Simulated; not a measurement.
**Phonon-limited resistivity of Mn3Si (Fm-3m)**

Wanted: the electron–phonon coupling λ, α²F(ω) and the phonon-limited resistivity of Mn3Si (Fm-3m), on meshes from cheap to dear.

Main program and level: unnamed code; DFT PBEsol, scalar-relativistic, plane waves, PAW; PAW set soft_1.

Experimental background.

For Mn3Si (arc-melted annealed polycrystal), “Stability of antiferromagnetism at high magnetic fields in Mn3Si” (2001, arxiv:cond-mat/0111048) gives, by specific heat: Sommerfeld coefficient γ (linear specific heat coefficient for T to 0, antiferromagnetic state) 69 mJ/(mol K²).

Report form: the programs' logs are mostly left out.

## Step 1: Starting point

Symmetry: Fm-3m, No. 225, cubic system. The conventional cell has a = 5.722 Å, b = 5.722 Å, c = 5.722 Å, α = 90.00°, β = 90.00°, γ = 90.00°. Nearest to Mn lie 8 Mn at 2.48 Å and 6 Si at 2.86 Å. Mn has 4 Si at 2.48 Å and 4 Mn at 2.48 Å nearest. Si has 14 Mn at 2.48 to 2.86 Å nearest. Farther neighbours are not listed.

## Step 2: Rough relaxation

Large forces or a large pressure at the start call for a first relaxation with loose thresholds.

The input, input.yaml:

```yaml
crystal:
  lattice:
    - [0.0, 2.861, 2.861]
    - [2.861, 0.0, 2.861]
    - [2.861, 2.861, 0.0]
  atoms:
    - { symbol: Mn, position: [0.5, 0.5, 0.5], spin: -2.8 }
    - { symbol: Mn, position: [0.25, 0.25, 0.25], spin: 0.88 }
    - { symbol: Mn, position: [0.75, 0.75, 0.75], spin: 0.88 }
    - { symbol: Si, position: [0.0, 0.0, 0.0] }
kpoints:
  mp_grid: { grid: [6, 6, 6] }
hamiltonian:
  xc: pbesol
  pseudopotentials: { kind: paw, paw: { folder: soft_1 }, xc_functional: pbe }
scf:
  occupations: { method: gaussian, width: 0.1 }
output:
  forces: true
  stress: true
  eigenvalues: true
  populations: true
magnetization:
  spin_polarized: true
relax:
  adjacent_minimum: "off"
  f_tol: 0.05
  max_steps: 80
  cell: { stress_tol: 0.5 }
```

Command:

```sh
dft run input.yaml --threads 16 --pin off --max-ram 92160MiB --backend cuda --events-out ev --progress --plain --runs-dir out --max-vram 78GiB
```

Run time: 3.7 s. Hardware: 1 × NVIDIA GB200 with 16 threads of Arm Neoverse V2, shared host; peak memory 1.1 GiB.

Step by step:

```tsv
step	energy less that of the first step (eV)	largest force component (eV/Å)	pressure (GPa)	volume (Å³)
1	0.0000	0.0000	-15.91	46.84
2	-0.1806	0.0000	-6.13	44.33
3	-0.2067	0.0000	1.16	42.89
4	-0.2070	0.0000	-0.07	43.11
5	-0.2006	0.0000	-0.10	43.11
```

The log counts 1 steps on a newly chosen plane-wave basis, not all of them marked here; energy and pressure can jump at such steps.

Forces are held to the 48 operations that the run works with; a distortion that breaks them can't arise in this run.

```tsv
conventional cell, symmetrised	before	after	change
a (Å)	5.722	5.566	-2.7 %
b (Å)	5.722	5.566	-2.7 %
c (Å)	5.722	5.566	-2.7 %
volume (Å³/atom)	11.71	10.78	-8.0 %
```

The relaxed structure:

```cif
data_structure
_symmetry_space_group_name_H-M 'P 1'
_symmetry_Int_Tables_number 1
_cell_length_a 3.9359
_cell_length_b 3.9359
_cell_length_c 3.9359
_cell_angle_alpha 60.000
_cell_angle_beta 60.000
_cell_angle_gamma 60.000
_cell_volume 43.11
loop_
_atom_site_label
_atom_site_type_symbol
_atom_site_fract_x
_atom_site_fract_y
_atom_site_fract_z
_atom_site_occupancy
Mn1 Mn 0.50000 0.50000 0.50000 1
Mn2 Mn 0.25000 0.25000 0.25000 1
Mn3 Mn 0.75000 0.75000 0.75000 1
Si4 Si 0.00000 0.00000 0.00000 1
```

This step gave:

```
magnetization          : -1.063 μB
absolute magnetization : 3.533 μB
site moments           : -2.138, 0.5757, 0.5757, -0.02887 μB
pressure               : -0.09992 GPa
volume per atom        : 10.78 Å³/atom
metallic on mesh       : yes
gap on the k-mesh      : 0 eV
```

The largest force is now zero by symmetry and the largest stress component 0.100 GPa.

## Step 3: Relaxing cell and atoms

Lattice constant and positions set the bands and the force constants, so the cell is relaxed first.

input.yaml, the sections that differ from step 2:

```yaml
crystal:
  lattice:
    - [0.0, 2.7830699771, 2.7830699771]
    - [2.7830699771, 0.0, 2.7830699771]
    - [2.7830699771, 2.7830699771, 0.0]
  atoms:
    - { symbol: Mn, position: [0.5, 0.5, 0.5], spin: -2.35 }
    - { symbol: Mn, position: [0.25, 0.25, 0.25], spin: 0.63 }
    - { symbol: Mn, position: [0.75, 0.75, 0.75], spin: 0.63 }
    - { symbol: Si, position: [0.0, 0.0, 0.0] }
kpoints:
  mp_grid: { grid: [10, 10, 10] }
relax:
  adjacent_minimum: "off"
  f_tol: 0.005
  max_steps: 80
  cell: { stress_tol: 0.05 }
# hamiltonian, scf, output, magnetization: as in step 2
```

Run time: 3.7 s. Hardware: 1 × NVIDIA GB200 with 16 threads; peak memory 1.1 GiB.

Little changed from the start: no atom moved by 0.005 Å and no cell edge by 0.1 %.

This step gave:

```yaml
magnetization: -1.084 μB
absolute_magnetization: 3.511 μB
site_moments: -2.140, 0.5656, 0.5656, -0.02862 μB
pressure: 0.002397 GPa
volume_per_atom: 10.77 Å³/atom
```

The largest force is now zero by symmetry and the largest stress component 0.0024 GPa, small enough for phonons.

## Step 4: Electron–phonon run: q 2×2×2, k 8×8×8, scattering 12×12×12

Phonons, couplings and the Boltzmann equation in one run.

The input, input.yaml:

```yaml
crystal:
  lattice:
    - [0.0, 2.7825324401, 2.7825324401]
    - [2.7825324401, 0.0, 2.7825324401]
    - [2.7825324401, 2.7825324401, 0.0]
  atoms:
    - { symbol: Mn, position: [0.5, 0.5, 0.5], spin: -2.35 }
    - { symbol: Mn, position: [0.25, 0.25, 0.25], spin: 0.62 }
    - { symbol: Mn, position: [0.75, 0.75, 0.75], spin: 0.62 }
    - { symbol: Si, position: [0.0, 0.0, 0.0] }
kpoints:
  mp_grid: { grid: [8, 8, 8] }
hamiltonian:
  xc: pbesol
  pseudopotentials: { kind: paw, paw: { folder: soft_1 }, xc_functional: pbe }
scf:
  occupations: { method: gaussian, width: 0.15 }
output:
  eigenvalues: true
  populations: true
magnetization:
  spin_polarized: true
phonons:
  method: dfpt
  qmesh: [2, 2, 2]
  temperatures: { t_max: 1000, t_step: 50 }
  qpath:
    path:
      - [[0.0, 0.0, 0.0], [0.5, 0.0, 0.5], [0.625, 0.25, 0.625]]
      - [[0.375, 0.375, 0.75], [0.0, 0.0, 0.0], [0.5, 0.5, 0.5], [0.5, 0.25, 0.75], [0.5, 0.0, 0.5]]
    npoints: 6
  electrical_resistivity:
    mesh: [12, 12, 12]
    temperatures: [20.0, 50.0, 80.0, 100.0, 150.0, 200.0, 273.0, 300.0, 400.0, 500.0, 600.0, 800.0]
```

Elapsed: 39 s, on 1 × NVIDIA GB200 with 16 threads; peak memory 2.9 GiB; 6 min of CPU time.

Numbers from this step:

* magnetization: -1.105 μB
* absolute magnetization: 3.448 μB
* site moments: -2.122, 0.5453, 0.5453, -0.02725 μB
* zero-point energy: 0.1910 eV/cell
* share of imaginary modes in the plain interpolation between solved wavevectors: 0
* highest frequency, solved or plainly interpolated: 387.2 cm⁻¹
* Debye temperature (second moment): 500 K
* resistivity at 300 K: 34.92 μΩ cm
* resistivity times mean free path: 10.94, 10.94, 10.94 × 10⁻¹⁶ Ω m² (xx, yy, zz)
* coupling constant λ, spin up: 0.06018
* coupling constant λ, spin down: 0.73
* log mean phonon energy ħω_log, spin up: 24.85 meV
* log mean phonon energy ħω_log, spin down: 25.05 meV
* density of states at the Fermi level, spin up: 0.4578 states/eV a spin and cell
* density of states at the Fermi level, spin down: 3.74 states/eV a spin and cell
* transport coupling constant λ_tr, spin up: 0.06359, 0.06359, 0.06359 (xx, yy, zz)

One curve a spin channel. The Eliashberg function α²F by phonon energy:

```tsv
phonon energy (meV)	α²F up	α²F tr up	α²F down	α²F tr down
2	0	0	0	0
4	1.2e-4	1.7e-5	5.3e-4	1.2e-4
6	5.5e-4	2.5e-4	0.00320	0.00105
8	0.00108	7.8e-4	0.00788	0.00356
10	0.00162	0.00152	0.0171	0.00983
12	0.0017	0.0018	0.0330	0.0234
14	0.0016	0.002	0.0615	0.0528
16	0.0015	0.002	0.129	0.131
18	0.00457	0.00710	0.327	0.381
20	0.0855	0.0725	0.325	0.358
22	0.0165	0.0254	0.161	0.197
24	0.0249	0.0320	0.654	0.774
26	0.0252	0.0385	0.567	0.567
28	0.0353	0.0298	0.582	0.532
30	0.0176	0.0119	0.241	0.275
32	0.00651	0.00499	0.364	0.475
34	0.00397	0.00516	0.445	0.545
36	0.0325	0.0604	0.198	0.195
38	0.0724	0.0461	0.0817	0.0761
40	0	0	0	0
42	0.0153	0.00871	0.0361	0.0301
44	0.0384	0.0568	0.406	0.530
46	0.00913	0.0105	0.161	0.185
```

Resistivity, by row:

```tsv
T (K)	ρ_xx (μΩ cm)	ρ_yy	ρ_zz	ρ by Ziman's lowest order, mean	ρ by relaxation times, mean	within 2 % of the coarser mesh
20	0.005106	0.005106	0.005106	0.01186	0.007626	no
50	0.5415	0.5415	0.5415	0.8741	0.5803	no
80	2.933	2.933	2.933	3.809	3.029	no
100	5.401	5.401	5.4	6.487	5.53	no
150	12.77	12.77	12.77	14.07	12.98	no
200	20.38	20.38	20.38	21.97	20.69	no
273	31.07	31.07	31.07	33.64	31.53	no
300	34.92	34.92	34.92	38.04	35.43	no
400	48.82	48.82	48.82	54.95	49.56	no
500	62.58	62.58	62.58	72.9	63.51	no
600	76.39	76.39	76.39	91.67	77.5	no
800	103.5	103.5	103.5	130.4	104.7	no
```

By its own test the run is not converged in the mesh. λ = 0.657 and 34.9 μΩ cm at 300 K. The run's own test puts 28 % between its two finest meshes on the component of the resistivity at 300 K that moves most, so it is not converged. By the run's own test λ of one spin channel moves by 31 % between its two finest scattering meshes.

## Step 5: Electron–phonon run: q 3×3×3, k 9×9×9, scattering 12×12×12

The next rung changes the q mesh, which sets the reach of the force constants and couplings; the k mesh of the density and its response.

Changes to input.yaml since step 4:

```diff
@@ -11,3 +11,3 @@
 kpoints:
-  mp_grid: { grid: [8, 8, 8] }
+  mp_grid: { grid: [9, 9, 9] }
 hamiltonian:
@@ -24,3 +24,3 @@
   method: dfpt
-  qmesh: [2, 2, 2]
+  qmesh: [3, 3, 3]
   temperatures: { t_max: 1000, t_step: 50 }
```

The job ended after 43 s (1 × NVIDIA GB200 with 16 threads; peak memory 3.3 GiB; 6.3 min of CPU time).

Numbers from this step:

* magnetization: -1.116 μB
* absolute magnetization: 3.431 μB
* site moments: -2.119, 0.5388, 0.5388, -0.02730 μB
* zero-point energy: 0.1905 eV/cell
* highest frequency, solved or plainly interpolated: 389.3 cm⁻¹
* resistivity at 300 K: 36.81 μΩ cm
* resistivity times mean free path: 10.91, 10.91, 10.91 × 10⁻¹⁶ Ω m² (xx, yy, zz)
* coupling constant λ, spin up: 0.06609
* coupling constant λ, spin down: 0.7671
* log mean phonon energy ħω_log, spin up: 24.31 meV
* log mean phonon energy ħω_log, spin down: 23.85 meV
* density of states at the Fermi level, spin up: 0.4802 states/eV a spin and cell
* density of states at the Fermi level, spin down: 3.743 states/eV a spin and cell
* transport coupling constant λ_tr, spin up: 0.07057, 0.07057, 0.07057 (xx, yy, zz)
* transport coupling constant λ_tr, spin down: 0.8394, 0.8394, 0.8394 (xx, yy, zz)
* Drude plasma energy, spin up: 1.156, 1.156, 1.156 eV (xx, yy, zz)

One curve a spin channel. Eliashberg function α²F against phonon energy:

```tsv
phonon energy (meV)	α²F up	α²F tr up	α²F down	α²F tr down
2.5	1.0e-4	0	3.3e-4	1.0e-4
5.0	0.00108	5.8e-4	0.00573	0.00208
7.5	0.0015	0.00174	0.0166	0.00920
10.0	0.0017	0.0021	0.0347	0.0243
12.5	0.0014	0.00194	0.0640	0.0555
15.0	0.00143	0.00193	0.125	0.130
17.5	0.0276	0.0287	0.356	0.413
20.0	0.0380	0.0403	0.210	0.239
22.5	0.0134	0.0181	0.266	0.290
25.0	0.0166	0.0188	0.573	0.682
27.5	0.0397	0.0418	0.511	0.477
30.0	0.0174	0.0137	0.196	0.210
32.5	0.00770	0.00753	0.413	0.520
35.0	0.0129	0.0246	0.447	0.493
37.5	0.0578	0.0562	0.0865	0.0902
40.0	0	0	0	0
42.5	0.0639	0.0772	0.156	0.189
45.0	0.0126	0.0125	0.152	0.173
47.5	0.00967	0.00876	0.314	0.433
```

By its own test the run is not converged in the mesh. λ = 0.687 and 36.8 μΩ cm at 300 K, against 0.657 and 34.9 in the run with q 2×2×2, k 8×8×8, scattering 12×12×12 (+4.6 % and +5.4 %). The run's own test puts 28 % between its two finest meshes on the component of the resistivity at 300 K that moves most, more than that change; on the next coarser mesh the mean ρ changes by +5.5 % between the two runs, against +5.4 % on the finest. By the run's own test λ of one spin channel moves by 32 % between its two finest scattering meshes.

## Step 6: Resistivity: q 4×4×4, k 12×12×12, scattering 16×16×16

The next rung changes the q mesh, which sets the reach of the force constants and couplings; the k mesh of the density and its response; the scattering mesh, which samples the Fermi surface.

Changes to input.yaml since step 5:

```diff
@@ -11,3 +11,3 @@
 kpoints:
-  mp_grid: { grid: [9, 9, 9] }
+  mp_grid: { grid: [12, 12, 12] }
 hamiltonian:
@@ -24,3 +24,3 @@
   method: dfpt
-  qmesh: [3, 3, 3]
+  qmesh: [4, 4, 4]
   temperatures: { t_max: 1000, t_step: 50 }
@@ -32,3 +32,3 @@
   electrical_resistivity:
-    mesh: [12, 12, 12]
+    mesh: [16, 16, 16]
     temperatures: [20.0, 50.0, 80.0, 100.0, 150.0, 200.0, 273.0, 300.0, 400.0, 500.0, 600.0, 800.0]
```

Run time: 77 s. Hardware: 1 × NVIDIA GB200 with 16 threads; peak memory 6.8 GiB; 12 min of CPU time.

This step gave:

```
absolute magnetization                            : 3.427 μB
site moments                                      : -2.117, 0.5377, 0.5377, -0.02723 μB
zero-point energy                                 : 0.1906 eV/cell
highest frequency, solved or plainly interpolated : 388.9 cm⁻¹
resistivity at 300 K                              : 37.58 μΩ cm
resistivity times mean free path                  : 10.96, 10.96, 10.96 × 10⁻¹⁶ Ω m² (xx, yy, zz)
coupling constant λ, spin up                      : 0.06696
coupling constant λ, spin down                    : 0.7535
log mean phonon energy ħω_log, spin up            : 24.22 meV
log mean phonon energy ħω_log, spin down          : 24.19 meV
density of states at the Fermi level, spin up     : 0.4849 states/eV a spin and cell
density of states at the Fermi level, spin down   : 3.774 states/eV a spin and cell
transport coupling constant λ_tr, spin up         : 0.07178, 0.07178, 0.07178 (xx, yy, zz)
transport coupling constant λ_tr, spin down       : 0.8384, 0.8384, 0.8384 (xx, yy, zz)
Drude plasma energy, spin up                      : 1.147, 1.147, 1.147 eV (xx, yy, zz)
Drude plasma energy, spin down                    : 2.858, 2.858, 2.858 eV (xx, yy, zz)
```

One curve a spin channel. Table of Eliashberg function α²F by phonon energy:

```tsv
phonon energy (meV)	α²F up	α²F tr up	α²F down	α²F tr down
2	0	0	8.1e-5	0
4	6.2e-4	2.1e-4	0.00156	4.2e-4
6	0.00143	8.9e-4	0.00566	0.00216
8	0.002	0.00195	0.0147	0.00768
10	0.0021	0.00251	0.0303	0.0205
12	0.00196	0.00256	0.0542	0.0445
14	0.0016	0.00203	0.0952	0.0927
16	0.0016	0.00240	0.168	0.187
18	0.0162	0.0218	0.312	0.361
20	0.0496	0.0444	0.230	0.250
22	0.0169	0.0284	0.181	0.210
24	0.0226	0.0284	0.628	0.815
26	0.0193	0.0288	0.406	0.415
28	0.0393	0.0384	0.539	0.507
30	0.0162	0.0135	0.189	0.207
32	0.00763	0.00668	0.350	0.450
34	0.00293	0.00339	0.548	0.681
36	0.0370	0.0751	0.253	0.256
38	0.0735	0.0534	0.0938	0.0993
40	0	0	0	0
42	0.0250	0.0123	0.0487	0.0358
44	0.0193	0.0284	0.430	0.579
46	0.00838	0.0101	0.194	0.255
48	0.0194	0.0135	0.170	0.222
```

Resistivity, by row:

```tsv
T (K)	ρ_xx (μΩ cm)	ρ_yy	ρ_zz	ρ by Ziman's lowest order, mean	ρ by relaxation times, mean	within 2 % of the coarser mesh
20	0.01173	0.01173	0.01173	0.02427	0.01826	no
50	0.6818	0.6818	0.6818	1.044	0.7378	no
80	3.299	3.299	3.299	4.209	3.401	no
100	5.943	5.943	5.943	7.063	6.06	no
150	13.83	13.83	13.83	15.12	13.96	no
200	21.99	21.99	21.99	23.5	22.16	no
273	33.46	33.46	33.46	35.86	33.7	no
300	37.58	37.58	37.58	40.52	37.84	no
400	52.4	52.4	52.4	58.33	52.82	no
500	66.98	66.98	66.98	77.14	67.54	no
600	81.51	81.51	81.51	96.72	82.21	no
800	110.3	110.3	110.3	136.9	111.1	no
```

By its own test the run is not converged in the mesh. λ = 0.675 and 37.6 μΩ cm at 300 K, against 0.687 and 36.8 in the run with q 3×3×3, k 9×9×9, scattering 12×12×12 (-1.8 % and +2.1 %). The run's own test puts 17 % between its two finest meshes on the component of the resistivity at 300 K that moves most, more than that change. By the run's own test λ of one spin channel moves by 14 % between its two finest scattering meshes.

(Continued in part 2 of 2.)

[Logs are printed without paths, hosts, clocks, repeated set-up lines and the standing remarks that a program may print on its own settings, such as how far it seeks lower states.]

[Hosts, paths, dates, database ids (printed as entryN), source tags and the programs' standing remarks are cut or masked in the printed files.]
